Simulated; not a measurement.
# The valence band of RaF2 as photoemission sees it, part 3 of 4

Wanted: projected DOS of RaF2, weighted into photoemission and X-ray emission spectra, at several levels of theory.

DFT, r2SCAN, plane-wave PAW, default files, scalar-relativistic (the session's first sound run).

So far. Step 2 (Self-consistent run, DOS and bands): At this level the gap is 6.65 eV on the path.

The database entry behind the starting cell is an old determination (1936), so it need not match the best structure at ambient conditions.

### Step 5. With LDA

This step: DFT, LDA, plane-wave PAW, default files, scalar-relativistic.

The run is repeated with LDA on the same cell, to see how much the levels hang on the functional.

Input file input.yaml:

```yaml
crystal:
  lattice:
    - [0.0, 3.184, 3.184]
    - [3.184, 0.0, 3.184]
    - [3.184, 3.184, 0.0]
  atoms:
    - { symbol: Ra, position: [0.0, 0.0, 0.0] }
    - { symbol: F, position: [0.75, 0.75, 0.75] }
    - { symbol: F, position: [0.25, 0.25, 0.25] }
kpoints:
  mp_grid: { grid: [8, 8, 8] }
  band_path:
    path:
      - [[0.0, 0.0, 0.0], [0.5, 0.0, 0.5], [0.625, 0.25, 0.625]]
      - [[0.375, 0.375, 0.75], [0.0, 0.0, 0.0], [0.5, 0.5, 0.5], [0.5, 0.25, 0.75], [0.5, 0.0, 0.5]]
    npoints: 15
scf:
  occupations: { method: fermi_dirac, width: 0.02 }
  n_extra_bands: 10
hamiltonian:
  xc: lda
  pseudopotentials: { kind: paw }
output:
  forces: true
  stress: true
  dos:
    projected: true
    de: 0.05
    e_range: [-30, 12]
    nscf_kmesh: { grid: [12, 12, 12] }
  fatbands: true
```

Launch:

```bash
$ dft run input.yaml --threads 2 --pin off --max-ram 4096MiB --backend cpu --events-out ev --progress --plain --runs-dir out
```

Numbers of over 12 decimals in the logs are rounded to 6 here.

The log of the run:

```text
[...]
Crystal: 3 atoms, lattice volume = 64.558 Å³
Basis set: ecut = 540 eV, 1837 PW (Γ)
Bands: 27, of which v1, the nominal top of the filled ones, is band 17 counted from 1 (16 counted from 0)
Symmetry: 48 space group operations
[...]
k-points: 29 of 512
[...]
SCF iter   1: F=—  HF=-16609.616885 eV  |F-HF|=—  |Δ(HF+E_count)|=         —  Δρ=2.38e-1  dr2=3.41e1  ethr=3.10e-3  ⟨swp⟩=7.2  Hψ=4737  notcnv=0
[...]
SCF iter   8: F=-16600.886618 eV  HF=-16600.886618 eV  |F-HF|=7.24e-8  |Δ(HF+E_count)|=   7.50e-7  Δρ=1.16e-5  dr2=8.17e-8  ethr=2.94e-10  ⟨swp⟩=12.3  Hψ=5573  notcnv=0
SCF 1 converged in 8 iterations: F = -16600.886618 eV  dr2 = 8.17e-8
[...]
SCF converged after 8 iterations
Free energy (F): -16600.886618 eV
[...]
Internal energy: -16600.886618 eV  (E = F + TS)
E sigma→0 (E₀):  -16600.886618 eV
Fermi energy:    7.262211 eV
[...]
--- Stress (GPa, compression-positive) ---
       -3.513298       0.000000      -0.000000
        0.000000      -3.513298      -0.000000
        0.000000      -0.000000      -3.513298
  P = ⅓ Tr σ = -3.5133 GPa (-35.133 kbar)
--- Band table (eV; the first three rows and the last of 29) ---
  k-point 0: bands = [... 13 lower, 2.8679, 4.1900, 4.1900, 4.1900, 10.0845, 14.0421, 14.0421, 16.1658, ... 6 higher]
  k-point 1: bands = [... 13 lower, 3.0436, 4.0651, 4.1849, 4.1849, 10.4850, 13.9730, 13.9730, 15.9205, ... 6 higher]
  k-point 2: bands = [... 13 lower, 3.4518, 3.8296, 4.1867, 4.1867, 11.4254, 13.8658, 13.8658, 15.1945, ... 6 higher]
  k-point 28: bands = [... 13 lower, 3.9923, 4.0137, 4.0656, 4.0656, 11.6078, 14.4649, 14.5676, 14.5676, ... 6 higher]
```

Elapsed: 18 s, on 2 threads of Arm Neoverse N1, shared host; peak memory 0.44 GiB; 35 s of CPU time.

Numbers from this step:

| Property | Result |
| --- | --- |
| free energy | -16600.8866 eV |
| Fermi energy | 7.262 eV |
| pressure | -3.513 GPa |
| gap on the k-mesh | 5.714 eV |
| share of occupied states in no projected shell | 0.0091 of the occupied states in the window |
| gap on the path | 5.714 eV |
| least direct gap on the path | 5.894 eV |

Electronic bands along the path, in eV, zero at the valence-band maximum; v1 is the highest filled band, c1 the lowest empty one:

```csv
point,v4,v3,v2,v1,c1
Γ,-1.50,-0.18,-0.18,-0.18,5.71
0.47 of the way,-1.02,-0.91,-0.08,-0.08,7.21
X,-0.47,-0.33,-0.13,-0.13,6.99
0.47 of the way,-0.40,-0.34,-0.19,-0.14,7.05
U,-0.38,-0.36,-0.22,-0.19,7.25
jump to K,-0.38,-0.36,-0.22,-0.19,7.25
0.47 of the way,-0.80,-0.78,-0.27,-0.02,7.61
Γ,-1.50,-0.18,-0.18,-0.18,5.71
0.47 of the way,-0.98,-0.51,-0.19,-0.19,6.92
L,-0.83,-0.30,-0.14,-0.14,8.79
0.47 of the way,-0.83,-0.32,-0.17,-0.10,7.79
W,-0.38,-0.36,-0.30,-0.30,7.24
0.47 of the way,-0.41,-0.35,-0.24,-0.19,7.12
X,-0.47,-0.33,-0.13,-0.13,6.99
```

Of the projections kept (Ra s, Ra p, F s, F p, not projected), the largest for each band there; the rest of the weight can lie on other orbitals:

```csv
point,v4,v3,v2,v1,c1
Γ,F p 0.96,F p 0.95,F p 0.95,F p 0.95,Ra s 0.84
X,F p 0.99,F p 0.99,F p 0.87,F p 0.87,not projected 0.59
U,F p 0.99,F p 0.87,F p 0.96,F p 0.88,not projected 0.89
K,F p 0.99,F p 0.87,F p 0.96,F p 0.88,not projected 0.89
Γ,F p 0.96,F p 0.95,F p 0.95,F p 0.95,Ra s 0.84
L,F p 0.92,F p 0.91,F p 0.91,F p 0.91,Ra s 0.68
```

The DOS has structure finer than the step of the table below, so its rows give means over 2 eV, whole bins alone (the curve runs from -26.3 to 13.3 eV). Peaks (eV: height): total -24.7: 18.4, -18.8: 23.5, -6.6: 13.5, -0.2: 19.5; F 2p -1.1: 8.58, -0.9: 8.71, -0.4: 8.94, -0.2: 17.8; Ra 6p -6.6: 12.2; Ra 7p -0.2: 1.45; Ra 7s -18.8: 0.909, 7.4: 0.679, 9.6: 0.773, 12.3: 0.327.

Table of DOS by E, zero at the valence-band maximum; means over each step; values in states/eV/cell:

```csv
E (eV),total,F 2p,Ra 6p,Ra 7p,Ra 7s,F 2s,Ra 6s
-24,1.000,0.00622,1.0e-4,0,0.0122,0.00536,0.976
-22,0,0,0,0,0,0,0
-20,0,0,0,0,0,0,0
-18,2.00,4.9e-4,0.0205,0,0.0608,1.91,0
-16,0,0,0,0,0,0,0
-14,0,0,0,0,0,0,0
-12,0,0,0,0,0,0,0
-10,0,0,0,0,0,0,0
-8,0,0,0,0,0,0,0
-6,3.00,0.229,2.74,0,0.00832,0.0256,0
-4,0,0,0,0,0,0,0
-2,1.40,1.30,0,0.0100,0.0486,0.00163,0
0,4.60,4.29,0,0.215,0.0233,0.00261,0
2,0,0,0,0,0,0,0
4,0,0,0,0,0,0,0
6,0.0801,0.00369,0,0.00169,0.0610,0.00808,0
8,0.945,0.0408,0,0.00859,0.272,0.0183,0
10,2.82,0.0371,0,0.00594,0.295,0.0162,0
12,2.90,0.0465,0,9.2e-4,0.0890,0.00248,0
```

Simulated valence spectra by photon energy, shown to 13 eV, since a deeper line would dwarf them at some energies; the 100 % can be that line's tail at the edge; this run's widths, added to any smearing of the DOS itself: Gaussian 0.45 eV, Lorentzian 0.2 eV. Intensity against binding energy, zero at the valence-band maximum; values in % of the maximum within 13 eV:

| binding energy (eV) | 21.2 eV | 40.8 eV | 250 eV | 1486.7 eV | 5950 eV |
| --- | --- | --- | --- | --- | --- |
| -1.0 | 1.10 | 2.45 | 2.44 | 0.322 | 0.0713 |
| -0.5 | 3.72 | 8.48 | 8.47 | 0.980 | 0.127 |
| 0.0 | 30.7 | 70.5 | 70.5 | 7.68 | 0.635 |
| 0.5 | 40.3 | 92.9 | 93.0 | 10.1 | 0.782 |
| 1.0 | 34.3 | 79.1 | 79.4 | 8.83 | 0.766 |
| 1.5 | 13.3 | 30.5 | 30.6 | 3.54 | 0.429 |
| 2.0 | 2.08 | 4.58 | 4.55 | 0.650 | 0.183 |
| 2.5 | 0.898 | 1.79 | 1.74 | 0.371 | 0.190 |
| 3.0 | 0.634 | 1.08 | 1.01 | 0.343 | 0.235 |
| 3.5 | 0.571 | 0.800 | 0.699 | 0.388 | 0.313 |
| 4.0 | 0.627 | 0.697 | 0.543 | 0.505 | 0.447 |
| 4.5 | 0.832 | 0.732 | 0.480 | 0.749 | 0.701 |
| 5.0 | 1.37 | 0.989 | 0.514 | 1.32 | 1.28 |
| 5.5 | 3.32 | 2.06 | 0.822 | 3.30 | 3.26 |
| 6.0 | 24.3 | 13.9 | 4.51 | 24.6 | 24.5 |
| 6.5 | 98.3 | 57.2 | 18.7 | 98.4 | 98.4 |
| 7.0 | 32.0 | 19.1 | 6.57 | 31.7 | 31.7 |
| 7.5 | 3.82 | 2.33 | 0.875 | 3.80 | 3.77 |
| 8.0 | 1.42 | 0.900 | 0.390 | 1.42 | 1.39 |
| 8.5 | 0.768 | 0.511 | 0.257 | 0.780 | 0.746 |
| 9.0 | 0.488 | 0.340 | 0.198 | 0.507 | 0.471 |
| 9.5 | 0.340 | 0.248 | 0.168 | 0.367 | 0.328 |
| 10.0 | 0.252 | 0.193 | 0.150 | 0.286 | 0.244 |
| 10.5 | 0.195 | 0.156 | 0.141 | 0.237 | 0.191 |
| 11.0 | 0.156 | 0.130 | 0.137 | 0.207 | 0.156 |
| 11.5 | - | 0.112 | 0.137 | 0.189 | 0.132 |
| 12.0 | - | 0.0980 | 0.141 | 0.181 | 0.116 |
| 12.5 | - | 0.0877 | 0.150 | 0.179 | 0.104 |

Maxima picked by a test of local sharpness, so broad peaks and shoulders can be missing; peaks within 0.45 eV of a curve's cut are left out. Valence peaks, by row:

```csv
photon energy (eV),binding energy (eV),height (% of the maximum within 13 eV),main shell,its share (%)
21.2,6.55,100,Ra 6p,96.77
21.2,0.3002,43.45,F 2p,99.11
40.8,18.75,15.59,F 2s,96.8
40.8,6.55,58.42,Ra 6p,86.9
40.8,0.3002,100,F 2p,99.85
250,24.65,10.63,Ra 6s,91.99
250,18.75,170,F 2s,99.88
250,6.55,19.14,Ra 6p,51.21
250,0.3002,100,F 2p,99.86
1487,24.65,49.23,Ra 6s,98.71
1487,18.75,156.2,F 2s,99.23
1487,6.55,100,Ra 6p,97.5
1487,0.3002,10.87,F 2p,95.58
5950,24.65,49.89,Ra 6s,99.62
5950,18.75,34.3,F 2s,96.42
5950,6.55,100,Ra 6p,99.57
```

Spectra as before, but with a recipe of its own (widths, and in some runs the light), which changes peak heights and what is resolved: Gaussian 0.45 eV, Lorentzian 0.2 eV plus 0 times the binding energy, linear light, analyser at 10°, Fermi edge at 20 K; some photon energies differ too.

The two runs compared:

```
                         quantity  this run  base run  difference
             gap on the path (eV)    5.7136    6.6499      -0.936
least direct gap on the path (eV)    5.8945    6.8246      -0.930
           gap on the k-mesh (eV)    5.7136    6.6499      -0.936
```

One result that differs is the gap on the k-mesh, 5.71 eV against 6.65 eV.

At this level the gap is 5.71 eV on the path.

### Step 6. With RPBE

This step: DFT, RPBE, plane-wave PAW, default files, scalar-relativistic.

The run is repeated with RPBE on the same cell, to see how much the levels hang on the functional.

Changes to input.yaml since step 5:

```diff
@@ -20,3 +20,3 @@
 hamiltonian:
-  xc: lda
+  xc: rpbe
   pseudopotentials: { kind: paw }
```

The log of the run:

```text
[...]
Crystal: 3 atoms, lattice volume = 64.558 Å³
Basis set: ecut = 540 eV, 1837 PW (Γ), exchange–correlation on 80×80×80 points (8 copies of the dense FFT grid, shifted against one another)
Bands: 27, of which v1, the nominal top of the filled ones, is band 17 counted from 1 (16 counted from 0)
Symmetry: 48 space group operations
[...]
k-points: 29 of 512
[...]
SCF iter   1: F=—  HF=-17009.821073 eV  |F-HF|=—  |Δ(HF+E_count)|=         —  Δρ=2.12e-1  dr2=2.79e1  ethr=3.10e-3  ⟨swp⟩=7.1  Hψ=4740  notcnv=0
[...]
SCF iter   9: F=-17002.440082 eV  HF=-17002.440082 eV  |F-HF|=1.17e-8  |Δ(HF+E_count)|=   8.86e-8  Δρ=4.45e-6  dr2=1.37e-8  ethr=2.94e-10  ⟨swp⟩=13.4  Hψ=5328  notcnv=0
SCF 1 converged in 9 iterations: F = -17002.440082 eV  dr2 = 1.37e-8
[...]
SCF converged after 9 iterations
Free energy (F): -17002.440082 eV
[...]
Internal energy: -17002.440082 eV  (E = F + TS)
E sigma→0 (E₀):  -17002.440082 eV
Fermi energy:    8.176128 eV
[...]
--- Stress (GPa, compression-positive) ---
        4.470044       0.000000      -0.000000
        0.000000       4.470044       0.000000
       -0.000000       0.000000       4.470044
  P = ⅓ Tr σ = 4.4700 GPa (44.700 kbar)
--- Band table (eV; the first three rows and the last of 29) ---
  k-point 0: bands = [... 13 lower, 3.5521, 4.8069, 4.8069, 4.8069, 11.3136, 14.8783, 14.8783, 16.9732, ... 6 higher]
  k-point 1: bands = [... 13 lower, 3.7152, 4.6956, 4.8016, 4.8016, 11.7003, 14.8212, 14.8212, 16.7357, ... 6 higher]
  k-point 2: bands = [... 13 lower, 4.0983, 4.4779, 4.8007, 4.8007, 12.6183, 14.7325, 14.7325, 16.1182, ... 6 higher]
  k-point 28: bands = [... 13 lower, 4.6158, 4.6292, 4.6759, 4.6759, 12.7041, 15.3243, 15.4426, 15.4426, ... 6 higher]
```

Wall time 18 s (2 threads); peak memory 0.46 GiB.

Numbers from this step:

| Property | Result |
| --- | --- |
| free energy | -17002.4401 eV |
| Fermi energy | 8.176 eV |
| pressure | 4.470 GPa |
| gap on the k-mesh | 6.346 eV |
| share of occupied states in no projected shell | 0.0082 of the occupied states in the window |
| gap on the path | 6.346 eV |
| least direct gap on the path | 6.507 eV |

The electronic bands at the labelled points (eV, zero at the valence-band maximum; v1 is the highest filled band, c1 the lowest empty one):

```csv
point,v4,v3,v2,v1
Γ,-1.42,-0.16,-0.16,-0.16
0.47 of the way,-0.96,-0.83,-0.07,-0.07
X,-0.44,-0.31,-0.13,-0.13
0.47 of the way,-0.38,-0.31,-0.19,-0.15
U,-0.35,-0.35,-0.21,-0.18
jump to K,-0.35,-0.35,-0.21,-0.18
0.47 of the way,-0.73,-0.73,-0.25,-0.02
Γ,-1.42,-0.16,-0.16,-0.16
0.47 of the way,-0.92,-0.46,-0.17,-0.17
L,-0.76,-0.29,-0.13,-0.13
0.47 of the way,-0.78,-0.31,-0.16,-0.09
W,-0.35,-0.34,-0.29,-0.29
0.47 of the way,-0.39,-0.33,-0.24,-0.19
X,-0.44,-0.31,-0.13,-0.13
```

Of the projections kept (Ra s, Ra p, F p, not projected), the largest for each band there; the rest of the weight can lie on other orbitals:

```
point        v4        v3        v2        v1
    Γ  F p 0.97  F p 0.95  F p 0.95  F p 0.95
    X  F p 0.99  F p 0.99  F p 0.88  F p 0.88
    U  F p 0.99  F p 0.88  F p 0.96  F p 0.89
    K  F p 0.99  F p 0.88  F p 0.96  F p 0.89
    Γ  F p 0.97  F p 0.95  F p 0.95  F p 0.95
    L  F p 0.93  F p 0.92  F p 0.92  F p 0.92
```

The electronic bands as a text plot (rows in eV):

```
   -0.1 |************************************************* ******
   -0.4 |  ***    *************  ***      ******** **************
   -0.7 |     *****       *******            ************
   -1.0 |     ***          ********       *** **********
   -1.3 |*****   ***   ****      *************          *******
   -1.6 |           ***                                        **
   -1.9 |
   -2.2 |
   -2.5 |
   -2.8 |
   -3.0 |
   -3.3 |
   -3.6 |
   -3.9 |
   -4.2 |
   -4.5 |
   -4.8 |
   -5.1 |
   -5.4 |
   -5.6 |
   -5.9 |
   -6.2 |      *********                                      ***
   -6.5 |******         **************************************
   -6.8 |      *****************               ******************
         Γ           X  U|K            Γ         L        W     X
```

The DOS has structure finer than the step of the table below, so its rows give means over 2 eV, whole bins alone (the curve runs from -26.3 to 13.7 eV). Peaks (eV: height): total -24.7: 13.9, -19.3: 19.6, -6.7: 14.4, -0.1: 21.2; F 2p -1.0: 9.44, -0.8: 9.37, -0.1: 19.7; Ra 6p -6.6: 13.3; Ra 7p -0.1: 1.34; Ra 7s -19.3: 0.629, 8.0: 0.667, 9.9: 0.820, 12.6: 0.324.

The DOS by E, zero at the valence-band maximum; means over each step; values in states/eV/cell:

| E (eV) | total | F 2p | Ra 6p | Ra 7p | Ra 7s | F 2s | Ra 6s |
| --- | --- | --- | --- | --- | --- | --- | --- |
| -24 | 1.00 | 0.00612 | 1.1e-4 | 0 | 0.0122 | 0.00591 | 0.976 |
| -22 | 0 | 0 | 0 | 0 | 0 | 0 | 0 |
| -20 | 2.00 | 4.3e-4 | 0.0182 | 0 | 0.0577 | 1.92 | 0 |
| -18 | 0 | 0 | 0 | 0 | 0 | 0 | 0 |
| -16 | 0 | 0 | 0 | 0 | 0 | 0 | 0 |
| -14 | 0 | 0 | 0 | 0 | 0 | 0 | 0 |
| -12 | 0 | 0 | 0 | 0 | 0 | 0 | 0 |
| -10 | 0 | 0 | 0 | 0 | 0 | 0 | 0 |
| -8 | 0.0123 | 0.00131 | 0.0110 | 0 | 4.2e-6 | 2.3e-5 | 0 |
| -6 | 2.99 | 0.205 | 2.75 | 0 | 0.00772 | 0.0226 | 0 |
| -4 | 0 | 0 | 0 | 0 | 0 | 0 | 0 |
| -2 | 1.14 | 1.07 | 0 | 0.00674 | 0.0380 | 0.00105 | 0 |
| 0 | 4.86 | 4.56 | 0 | 0.195 | 0.0266 | 0.00240 | 0 |
| 2 | 0 | 0 | 0 | 0 | 0 | 0 | 0 |
| 4 | 0 | 0 | 0 | 0 | 0 | 0 | 0 |
| 6 | 0.0221 | 5.0e-4 | 0 | 2.7e-4 | 0.0184 | 0.00260 | 0 |
| 8 | 0.974 | 0.0366 | 0 | 0.00856 | 0.301 | 0.0218 | 0 |
| 10 | 2.70 | 0.0305 | 0 | 0.00528 | 0.286 | 0.0149 | 0 |
| 12 | 2.71 | 0.0406 | 0 | 9.2e-4 | 0.0867 | 0.00241 | 0 |

Side by side:

```
                         quantity  this run  base run  difference
             gap on the path (eV)     6.346    6.6499      -0.304
least direct gap on the path (eV)    6.5067    6.8246      -0.318
           gap on the k-mesh (eV)    6.3460    6.6499      -0.304
```

The two runs differ clearly in the least direct gap on the path: 6.51 eV against 6.82 eV.

At this level the gap is 6.35 eV on the path.

### Step 7. Other settings

This step: DFT, r2SCAN, plane-wave PAW, default files, with spin-orbit coupling; changed: hamiltonian.pseudopotentials = {"kind": "paw_fr"}, magnetization = {"noncollinear": true, "spin_orbit": true}, crystal.symmetry = {"detect": false}.

Other settings are tried.

Input file input.yaml:

```yaml
crystal:
  lattice:
    - [0.0, 3.184, 3.184]
    - [3.184, 0.0, 3.184]
    - [3.184, 3.184, 0.0]
  atoms:
    - { symbol: Ra, position: [0.0, 0.0, 0.0] }
    - { symbol: F, position: [0.75, 0.75, 0.75] }
    - { symbol: F, position: [0.25, 0.25, 0.25] }
  symmetry: { detect: false }
kpoints:
  mp_grid: { grid: [8, 8, 8] }
scf:
  occupations: { method: fermi_dirac, width: 0.02 }
  n_extra_bands: 10
hamiltonian:
  xc: r2scan
  pseudopotentials: { kind: paw_fr }
output:
  forces: true
  stress: true
  dos:
    projected: true
    de: 0.05
    e_range: [-30, 12]
    nscf_kmesh: { grid: [12, 12, 12] }
magnetization:
  noncollinear: true
  spin_orbit: true
```

The log of the run:

```text
scf.n_extra_bands = 10 over 34 filled bands (N_el = 34.0): the run solves 44 bands
Engine: dft, aarch64-unknown-linux-gnu
Pseudopotentials: kind: paw_fr
Pseudopotential: Ra, paw, valence charge 20, recommended cutoff 540 eV (normal), Ra.paw
Pseudopotential: F, paw_fr, valence charge 7, recommended cutoff 500 eV (meta_gga), F.paw#standard-fr
Functional definition: r2SCAN
  parameter k0 = 0.174
  parameter k1 = 0.065
  parameter a1 = 4.9479
  exchange = r2scan_x(k0 = k0, k1 = k1, a1 = a1)
  correlation = r2scan_c
non-collinear run that drives no moment, with spin-orbit: no starting moment large enough to seed its density (crystal.atoms[].spin), no starting occupations that ask for one, no magnetisation constraint and no magnetic field, so the semilocal B_xc is pinned to zero
Crystal: 3 atoms, lattice volume = 64.558 Å³
Basis set: ecut = 540 eV, 1837 PW (Γ), exchange–correlation on 160×160×160 points (64 copies of the dense FFT grid, shifted against one another)
Bands: 44, of which v1, the nominal top of the filled ones, is band 34 counted from 1 (33 counted from 0)
Symmetry: 1 space group operations
k-points: 512
Projection manifold: j_resolved (fully-relativistic pseudo-atomic orbitals)
Non-local potential: Ra, projectors of the file, resolved by j, some branches' replaced by their own, l = 0: 3, l = 1: 6, l = 2: 6, l = 3: 6
Non-local potential: F, projectors of the file, l = 0: 2, l = 1: 4, l = 2: 2
PAW form: soft (Blöchl's): semilocal exchange-correlation on the pseudo side does not see the compensation charge
PAW frozen core: Ra, regenerated for the run's functional (the file was generated under x = pbe(κ = 0.804, μ = 0.219515), c = pbe(β = 0.066725))
PAW frozen core: F, regenerated for the run's functional (the file was generated under x = pbe(κ = 0.804, μ = 0.219515), c = pbe(β = 0.066725))
PAW one-centre angular grid: Ra, 590 points (default); XC on 267 of its mesh's 661 points in the sphere
PAW one-centre angular grid: F, 302 points (default); XC on 160 Gauss nodes
Initial density: superposition of atomic densities (chi_scale 0.1, normalization cell, long waves kept (reshape's long-wave potential 0.00 eV rms))
Initial wavefunctions: pseudopotential atomic-orbital guess
Functional: x = r2scan, c = r2scan; τ floored in thin density (d = 2e-4 eV/Å³)
SCF iter   1: F=—  HF=-16910.739081 eV  |F-HF|=—  |Δ(HF+E_count)|=         —  Δρ=1.84e-1  dr2=2.05e1  dr2_τ=7.10e-2  dr2_m=5.42e-9 (ungated)  ethr=3.10e-3  |M|=1.33e-6 ∫|m|=2.06e-4 μB  |m|>n=0.0e0 m-floor=0.0e0 τ_xc=0.0e0  β_m=0.30  ⟨swp⟩=15.9  Hψ=169230  notcnv=0  defer=30
preconditioner: auto → none  [insulator: Δε(μ)=3.493 eV  Ē_g=14.578 eV  σ=0.020 eV  W_gap=1.00  n_scr=14 (ndim 8)  ℏωp=21.7 eV  f_vac=0.027  D(μ)=0.00/eV (n_scr^D=0)  ε∞_Penn≈3.2]
```

Wall time 4.1 min (2 threads); peak memory 3.4 GiB.

The run was cut off at its time limit.

(Continued in part 4 of 4.)

[Logs are printed without paths, hosts, clocks, repeated set-up lines and the standing remarks that a program may print on its own settings, such as how far it seeks lower states.]

[Hosts, paths, dates, database ids (printed as entryN), source tags and the programs' standing remarks are cut or masked in the printed files.]

[Maps of the electrostatic potential energy from the program leave out the sawtooth potential of an applied field or a dipole correction, so their vacuum need not be flat; work functions include it.]

[Peak lists hold at most the 14 tallest peaks of each spectrum; further lines can be left out.]
